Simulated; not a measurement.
# The self-interstitial F_i (8-fold void) in KF (Fm-3m) at charge −1, part 2 of 2

One charge state (−1) of a self-interstitial in KF (Fm-3m), run in a cell of 54 host atoms with 1 F put in.

Plane-wave PAW DFT, PBEsol; relaxation and single points of a defect supercell at fixed charge in a uniform background.

So far: The structure; Relaxing the atoms, PBEsol.

## Step 3: Single point on the relaxed structure

Level of this step: plane-wave PAW DFT, PBEsol; single point of a charged defect supercell on the structure relaxed with PBEsol; PAW set soft_1.

Defect states can disperse in a cell of this size, so the energy is taken again at a 2×2×2 shifted mesh, on the relaxed structure. This run also reports how far each state near the gap is spread.

The sampling is now a 2×2×2 shifted mesh.

qm1.point/input.yaml reads:

```yaml
crystal:
  checkpoint: "../qm1.relax.run"
  host: checkpoint
total_charge: -1
basis:
  ecutwfc: 420
  xc_grid: 2
hamiltonian:
  xc: pbesol
  pseudopotentials: { kind: paw, paw: { folder: soft_1 }, xc_functional: pbe }
kpoints:
  mp_grid: { grid: [2, 2, 2], shift: [0.5, 0.5, 0.5] }
scf:
  occupations: { method: fermi_dirac, width: 0.01 }
  max_iter: 80
output:
  forces: true
  eigenvalues: true
  charged_corrections:
    epsilon: 2.02
    static_epsilon: 6.21
    defect_position: [0.75, 0.75, 0.083333]
  eigenstates: { localisation: true }
  populations: true
  band_densities: [{ bands: [v1, v1] }, { bands: [c1, c1] }]
  write_density: true
  write_potential: true
  volumetric_format: npy
  elf: true
checkpoint:
  read: "../qm1.relax.run"
  write: "../qm1.point.run"
  compress: false
  write_wavefunctions: false
  write_every: 100000
```

Command:

```sh
$ dft run input.yaml --threads 4 --pin off --max-ram 7536MiB --backend cpu --events-out ev --progress --plain --runs-dir out
```

Numbers of over 12 decimals in the logs are rounded to 6 here.

Log:

```text
[...]
crystal.checkpoint: the structure is that of <dir>, a `relax` run, at its step 5: its result, under pbesol at a charge of -1 e; 55 atoms read, 0 with a starting moment; crystal.structure_sha256 for this input is
[...]
Crystal: 55 atoms, lattice volume = 1009.949 Å³
Basis set: ecut = 420 eV, 19795 PW (Γ), exchange–correlation on 160×160×160 points (8 copies of the dense FFT grid, shifted against one another)
Bands: 275, of which v1, the nominal top of the filled ones, is band 220 counted from 1 (219 counted from 0)
Symmetry: 1 space group operations
[...]
k-points: 4 of 8 (time reversal used)
[...]
SCF iter   4: F=-63410.518465 eV  HF=-63410.518465 eV  |F-HF|=6.15e-8  |Δ(HF+E_count)|=   2.80e-7  Δρ=3.61e-6  dr2=7.67e-8  ethr=2.27e-11  ⟨swp⟩=17.0  Hψ=8066  notcnv=0
SCF 1 converged in 4 iterations: F = -63410.518465 eV  dr2 = 7.67e-8
[...]
SCF converged after 4 iterations
Free energy (F): -63410.518465 eV
[...]
Internal energy: -63410.518465 eV  (E = F + TS)
E sigma→0 (E₀):  -63410.518465 eV
Fermi energy:    5.362361 eV
[...]
--- Forces (eV/Å), atoms counted from 1 ---
  atom   1  K     -0.00032043     0.00058818     0.00210890
  atom   2  F      0.00113900     0.00027918    -0.00005304
  [... 6 atoms left out ...]
  atom   9  K      0.00010231     0.00097491     0.00086483
  [... 3 atoms left out ...]
  atom  13  K      0.00294920    -0.00478235    -0.00382231
  [... 18 atoms left out ...]
  atom  32  F     -0.00519957     0.00023202     0.00246620
  [... 4 atoms left out ...]
  atom  37  K     -0.00612982     0.00462745    -0.00356908
  [... 6 atoms left out ...]
  atom  44  F      0.00507643    -0.00244225     0.00324483
  [... 4 atoms left out ...]
  atom  49  K      0.00471963     0.00390247     0.00446721
  atom  50  F     -0.00573831    -0.00252129    -0.00320674
  atom  51  K     -0.00363882    -0.00245579     0.00369418
  [... 2 atoms left out ...]
  atom  54  F      0.00455035     0.00446705    -0.00422251
  atom  55  F      0.00326977    -0.00145058    -0.00182834
  max |Σ_I F_I| component: 1.05e-5 eV/Å
--- Charged-cell corrections in eV (Makov–Payne, q = -1.000 e, ε = 2.020 of the electrons, 6.210 with the ions) ---
[...]
E_corr1          = +1.026070  (monopole, q²α_M/2εL)
  F Makov-Payne    = n/a  (the rows are of the electrons' constant alone; dft place-levels tells what screens the charge)
[...]
--- Band table (eV) ---
[...]
[... further k-points left out ...]
--- Löwdin populations: 55 sites ---
  site symbol       q [e]
     0      K      8.1447
     1      F      7.7747
  [... 6 atoms left out ...]
     8      K      8.1447
  [... 3 atoms left out ...]
    12      K      8.1451
  [... 18 atoms left out ...]
    31      F      7.7734
  [... 4 atoms left out ...]
    36      K      8.1452
  [... 6 atoms left out ...]
    43      F      7.7734
  [... 4 atoms left out ...]
    48      K      8.1451
    49      F      7.7734
    50      K      8.1453
  [... 2 atoms left out ...]
    53      F      7.7735
    54      F      7.7838
  spilling = 0.005388 (of n_electrons = 440.000000)
--- Band densities, each state counted as filled ---
  window                                       electrons  max residual (eV)  cut levels
  bands: [v1, v1]                               2.000000             3.0e-9           0
  bands: [c1, c1]                               2.000000             3.4e-5           0
```

It took 84 s on 4 threads of Arm Neoverse V1, shared host; peak memory 4.8 GiB.

Reading the cycles: dr2 is the Hartree energy of the density residual (eV), the measure of convergence; HF is the Harris–Foulkes estimate of the energy, which meets the free energy F at convergence.

Under PBEsol at a 2×2×2 shifted mesh the largest force component on this structure is 0.01 eV/Å.

From eigenstates.tsv, first k-point; energies on the run's zero. The participation number counts the atoms that a state is spread over, of 55; bands count from 0.

```
spin  band  energy (eV)  occupation  participation  largest share on  share
both   214        1.799        2.00            3.9               F54   0.41
both   215        1.804        2.00            3.5               F54   0.42
both   216        1.883        2.00            5.1               F50   0.23
both   217        2.793        2.00            2.0               F55   0.68
both   218        2.796        2.00            2.0               F55   0.68
both   219        2.800        2.00            2.0               F55   0.68
both   220        7.903        0.00           53.9               F30   0.02
both   221        9.226        0.00           53.2               F30   0.03
both   222        9.826        0.00           48.3               F12   0.03
both   223        9.827        0.00           48.4               K19   0.03
both   224        9.853        0.00           45.1               F30   0.05
```

Under PBEsol at the first k-point of a 2×2×2 shifted mesh, the highest filled state is spread over 2 of 55 atoms, and the lowest empty one, 5.10 eV above it, is spread over 54 of 55 atoms.

Löwdin populations of the atoms near the centre, and their excess over far atoms of the same element, which can also hold differences between inequivalent host sites (the log counts sites from 0):

```
atom  distance from the centre (Å)  electrons  excess
 F55                          0.02      7.784   0.008
 K51                          2.32      8.145   0.000
 K49                          2.33      8.145   0.000
 K37                          2.34      8.145   0.000
 K13                          2.34      8.145   0.000
 F32                          2.71      7.773  -0.002
 F44                          2.71      7.773  -0.002
 F50                          2.72      7.773  -0.002
```

Smooth density of the highest filled band in the ac plane at fractional y = 0.750, through the centre, with atoms of F within 0.45 Å of it.

Values in units of 1e-1 Å⁻³, 13 rows by 16 columns, each cell a mean:
```
0.0 0.0 0.0 0.0 0.0 0.0 0.0 0.0 0.0 0.0 0.0 0.0 0.3 0.2 0.0 0.0
0.0 0.0 0.0 0.0 0.0 0.0 0.0 0.0 0.0 0.0 0.0 0.0 0.0 0.1 0.0 0.0
0.0 0.0 0.0 0.0 0.0 0.0 0.0 0.0 0.0 0.0 0.0 0.0 0.0 0.0 0.0 0.0
0.0 0.0 0.0 0.0 0.0 0.0 0.0 0.0 0.0 0.0 0.0 0.0 0.0 0.0 0.0 0.0
0.0 0.0 0.0 0.0 0.0 0.0 0.0 0.0 0.0 0.0 0.0 0.0 0.0 0.0 0.0 0.0
0.0 0.0 0.0 0.0 0.0 0.0 0.0 0.0 0.0 0.0 0.0 0.0 0.0 0.0 0.0 0.0
0.0 0.0 0.0 0.0 0.0 0.0 0.0 0.0 0.0 0.0 0.0 0.0 0.0 0.0 0.0 0.0
0.0 0.0 0.0 0.0 0.0 0.0 0.0 0.0 0.0 0.0 0.0 0.0 0.0 0.0 0.0 0.0
0.0 0.0 0.0 0.0 0.0 0.0 0.0 0.0 0.0 0.0 0.0 0.0 0.0 0.0 0.0 0.0
0.0 0.0 0.0 0.0 0.0 0.0 0.0 0.0 0.0 0.0 0.0 0.0 0.0 0.0 0.0 0.0
0.0 0.0 0.0 0.0 0.0 0.0 0.0 0.0 0.0 0.0 0.3 1.4 0.5 0.0 0.0 0.0
0.0 0.0 0.0 0.0 0.0 0.0 0.0 0.0 0.0 0.0 0.2 7.6 9.3 0.2 0.0 0.0
0.0 0.0 0.0 0.0 0.0 0.0 0.0 0.0 0.0 0.0 0.0 2.0 9.8 0.9 0.0 0.0
```
Columns run along a (11.3 Å), rows up along c (11.3 Å). Atoms in or near the plane, at fractional coordinates: F at (0.75, 0.08).

Smooth density of the lowest empty band in the ac plane at fractional y = 0.750, through the centre, with atoms of F within 0.45 Å of it.

Ten steps, logarithmic in the rise over the least value, from '0' (0.10 × 1e-3 Å⁻³) to '9' (4.75 × 1e-3 Å⁻³), each cell a mean:
```
35788887445468888763332443333323
34666667643357766665334555555554
66765445677777654466666776555677
88887533678888864346788887644578
88988765678999987556888888754567
88999877778999998767889998875457
78999987668999999866688998876445
57888886445789999853457888876323
35778887445468888863545788776434
34666666644457766665434666666653
67775435677777653467766776434677
88887543578888864346888887533578
99998765678899887556889988765578
99999887678899988766788998876678
89999987567889998765678888876557
68899986334678888753357888876334
36788887444356777763335777765334
24676666643234556665223566655422
56665445666555544555411455544455
77776433577877655455410134544567
88888755578888877655315752455667
88998876678899888765416997245677
88999887667899988765421798413467
67888886345788988764321144201134
```
Columns run along a (11.3 Å), rows up along c (11.3 Å). Atoms in or near the plane, at fractional coordinates: F at (0.75, 0.08).

ELF in the ac plane at fractional y = 0.750, through the centre, with atoms of F within 0.45 Å of it. It is the smooth field of the valence electrons, not physical close to the nuclei.

Values, 13 rows by 16 columns, each cell a mean:
```
0.69 0.11 0.23 0.17 0.63 0.79 0.23 0.19 0.17 0.46 0.81 0.42 0.13 0.12 0.18 0.77
0.34 0.09 0.50 0.62 0.21 0.29 0.12 0.36 0.67 0.29 0.25 0.27 0.06 0.33 0.27 0.17
0.02 0.01 0.19 0.42 0.31 0.05 0.01 0.13 0.40 0.37 0.08 0.01 0.05 0.34 0.49 0.24
0.07 0.01 0.01 0.17 0.33 0.17 0.01 0.01 0.08 0.31 0.26 0.05 0.01 0.03 0.17 0.22
0.56 0.07 0.12 0.21 0.77 0.75 0.17 0.12 0.11 0.61 0.82 0.38 0.07 0.10 0.35 0.80
0.53 0.11 0.52 0.46 0.24 0.55 0.20 0.36 0.58 0.22 0.47 0.38 0.19 0.61 0.31 0.34
0.04 0.03 0.36 0.61 0.36 0.05 0.02 0.20 0.55 0.46 0.08 0.03 0.09 0.50 0.58 0.20
0.03 0.00 0.03 0.11 0.15 0.05 0.01 0.01 0.07 0.17 0.10 0.01 0.01 0.04 0.14 0.13
0.46 0.04 0.04 0.29 0.76 0.55 0.07 0.06 0.13 0.70 0.74 0.28 0.04 0.06 0.39 0.77
0.62 0.12 0.41 0.26 0.41 0.65 0.16 0.39 0.25 0.26 0.62 0.42 0.08 0.41 0.24 0.47
0.08 0.05 0.49 0.69 0.30 0.08 0.05 0.37 0.51 0.08 0.18 0.34 0.18 0.25 0.52 0.20
0.02 0.01 0.09 0.22 0.18 0.04 0.01 0.05 0.09 0.05 0.33 0.75 0.70 0.30 0.08 0.10
0.27 0.02 0.02 0.26 0.59 0.40 0.05 0.01 0.13 0.58 0.41 0.44 0.73 0.51 0.25 0.60
```
Columns run along a (11.3 Å), rows up along c (11.3 Å). Atoms in or near the plane, at fractional coordinates: F at (0.75, 0.08).

From the caveats of place-levels on the PBEsol run of this state at a 2×2×2 shifted mesh, each cut to its opening words:

- charge −1: it parts from the run at its places by a charge that spreads by about 1.8 Å along one vector (1.6 Å or more is wide), by its potential at epsilon 2.02, taken [...]
- charge −1: its displacements don't fall off away from the defect: farther atoms stand 0.032 Å off the host's places

## Step 4: Summary of results

```yaml
charge: −1
total_moment: none, the run has no spin polarisation
energy_gained_in_the_first_finished_relaxation_of_this_state_as_set_up: 1.69 eV, from the start as set up
largest_displacement_from_the_places_given_at_the_start: 0.42 Å
neighbours_of_f55: K 2.33, K 2.33, K 2.33, K 2.33, F 2.72, F 2.72, F 2.72, F 2.72 Å
highest_filled_state_at_the_first_k_point: spread over 2 of 55 atoms
lowest_empty_state_at_the_first_k_point: 5.10 eV above it, spread over 54 of 55 atoms
```

**Reading.** At charge −1 the cell relaxes by 1.69 eV from its start (a figure that depends in part on that start) in its first finished relaxation; after the last one (PBEsol) atoms stand up to 0.42 Å from the places given at the start; at the first k-point the highest filled state is spread over 2 of 55 atoms and the lowest empty one lies 5.10 eV above it. place-levels (PBEsol) holds charge −1 at 0 μB, and puts (0/−1) at 1.36 eV above the valence top, with a gap of 6.15 eV. The energy fell by 1.689 eV from the randomly displaced start; against the sites as typed, F54 ends farthest off, by 0.42 Å, once the mean shift is taken out. Against a neutral run at the same places, place-levels reads the difference in charge as wide (1.84 Å where it is widest against the cell, wide from 1.59 Å); the carrier so read can be that of either run. What this leaves open: PBEsol makes the gap too small and tends to spread out bound carriers.

[Logs are printed without paths, hosts, clocks, repeated set-up lines and the standing remarks that a program may print on its own settings, such as how far it seeks lower states.]

[Hosts, paths, dates, database ids (printed as entryN), source tags and the programs' standing remarks are cut or masked in the printed files.]

[A defect's name tells the site on which it was built; relaxed atoms can leave that site.]

[For some hosts the program warned that the k-mesh of the response run may be too coarse for force constants and the static dielectric constant; such warnings are not shown here.]
